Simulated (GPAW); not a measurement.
Consider CaNi2P2 (I4/mmm).

```cif
data_structure
_symmetry_space_group_name_H-M 'P 1'
_symmetry_Int_Tables_number 1
_cell_length_a 5.4072
_cell_length_b 5.4072
_cell_length_c 5.4072
_cell_angle_alpha 137.844
_cell_angle_beta 137.844
_cell_angle_gamma 61.142
_cell_volume 70.42
loop_
_atom_site_label
_atom_site_type_symbol
_atom_site_fract_x
_atom_site_fract_y
_atom_site_fract_z
_atom_site_occupancy
Ni1 Ni 0.25000 0.75000 0.50000 1
Ni2 Ni 0.75000 0.25000 0.50000 1
Ca3 Ca 0.00000 0.00000 0.00000 1
P4 P 0.37561 0.37561 0.00000 1
P5 P 0.62439 0.62439 0.00000 1
```

Absorber: atom 4, with 4 Ni at 2.27 Å and 1 P at 2.32 Å (5-fold, site symmetry 4mm). Method: GPAW, LDA, excited-electron core hole (neutral cell), 10-atom cell with 5.4 Å between holes, 4×4×4 k points, dipole transitions, Gaussian full width 0.9 eV up to 4 eV, rising linearly to 3.5 eV at 25 eV.

**Question.** Predict the near-edge structure at the P K edge.

Main maxima up to 24 eV above the zero (height): 1.0 eV (1.43), 4.4 eV (1.74), 8.0 eV (1.37), 13.3 eV (0.88) and 17.9 eV (0.90). A K edge sees empty p states on the absorber. The total-energy difference is 2131.51 eV. The functional leaves an error in such absolute values: in the free atom LDA prices this hole 8.5 eV below PBE (computed apart), and PBE is itself good to a few eV.

The P K spectrum (energy from the lowest empty level; intensity scaled to a mean of 1 over the first 20 eV; polarised curves are means over the symmetry-equivalent atoms):

```csv
E (eV),isotropic,ε ⊥ c,ε ∥ c
-2.00,0.00,0.00,0.00
-1.25,0.00,0.00,0.00
-0.50,0.09,0.11,0.07
0.25,0.83,0.74,1.01
1.00,1.43,0.89,2.51
1.75,0.97,0.64,1.63
2.50,0.90,0.48,1.76
3.25,1.31,0.99,1.97
4.00,1.56,1.38,1.93
4.75,1.57,1.64,1.43
5.50,1.11,1.33,0.67
6.25,1.11,1.25,0.84
7.00,1.24,1.35,1.02
7.75,1.35,1.53,1.00
8.50,1.31,1.49,0.95
9.25,1.03,1.16,0.75
10.00,0.77,0.89,0.52
10.75,0.64,0.73,0.46
11.50,0.65,0.71,0.53
12.25,0.74,0.73,0.76
13.00,0.86,0.73,1.12
13.75,0.86,0.65,1.26
14.50,0.77,0.59,1.13
15.25,0.75,0.63,1.00
16.00,0.80,0.73,0.93
16.75,0.85,0.84,0.87
17.50,0.89,0.91,0.86
18.25,0.90,0.89,0.90
19.00,0.86,0.82,0.92
19.75,0.80,0.76,0.89
20.50,0.77,0.73,0.84
21.25,0.75,0.73,0.81
22.00,0.74,0.73,0.76
22.75,0.73,0.74,0.70
23.50,0.71,0.76,0.62
24.25,0.71,0.79,0.55
25.00,0.71,0.82,0.50
25.75,0.72,0.84,0.49
26.50,0.72,0.84,0.49
27.25,0.71,0.82,0.49
28.00,0.67,0.77,0.48
28.75,0.63,0.71,0.46
29.50,0.58,0.65,0.46
30.25,0.55,0.59,0.47
31.00,0.55,0.56,0.52
31.75,0.59,0.58,0.60
```

The hole lies in one spin channel, while the script sums the empty states of both and takes the lower zero; where the two channels are split, this blurs and shifts the curve. The starting moments shrank to 0.00 μB or less, so this is hardly a magnetic state. The holes are only 5.4 Å apart, so the shape is probably not converged with cell size; no larger cell was run here. The mesh is coarse (0.33 Å⁻¹ between points), so small maxima may be mesh ripples. Lifetime broadening is put in by hand, and intensities beyond about 20 eV depend on it and on the partial waves; weight that the partial waves miss at high energy is lost. The structure is a computed Materials Project entry and may be a hypothetical form.

Run times and hardware (GPAW, LDA, spin-polarised, CaNi2P2, cutoff 430 eV), all on 2 MPI ranks of Arm Neoverse V2, shared host:

| run | atoms | k-mesh | spectrum's k-mesh | empty bands | core hole | wall time |
| --- | --- | --- | --- | --- | --- | --- |
| SCF | 5 | 7×7×7 | – | – | – | 80 s |
| core-level spectrum | 10 | 4×4×3 | 4×4×4 | 107 | XCH | 4.6 min |

[Banner, clock and machine lines of the logs are left out without a mark of their own.]

[Logs are printed without paths, hosts, clocks, repeated set-up lines and the standing remarks that a program may print on its own settings, such as how far it seeks lower states.]

[Hosts, paths, dates, database ids (printed as entryN), source tags and the programs' standing remarks are cut or masked in the printed files.]

[Lists of maxima count a maximum above −3 eV only where it reaches 4 % of the highest in the window and stands out from its surroundings by 2 % of it (1.5 % where it reaches 55 %); shoulders and weaker maxima are passed over, and of the rest the first, up to two pre-edge ones and the few strongest are named.]
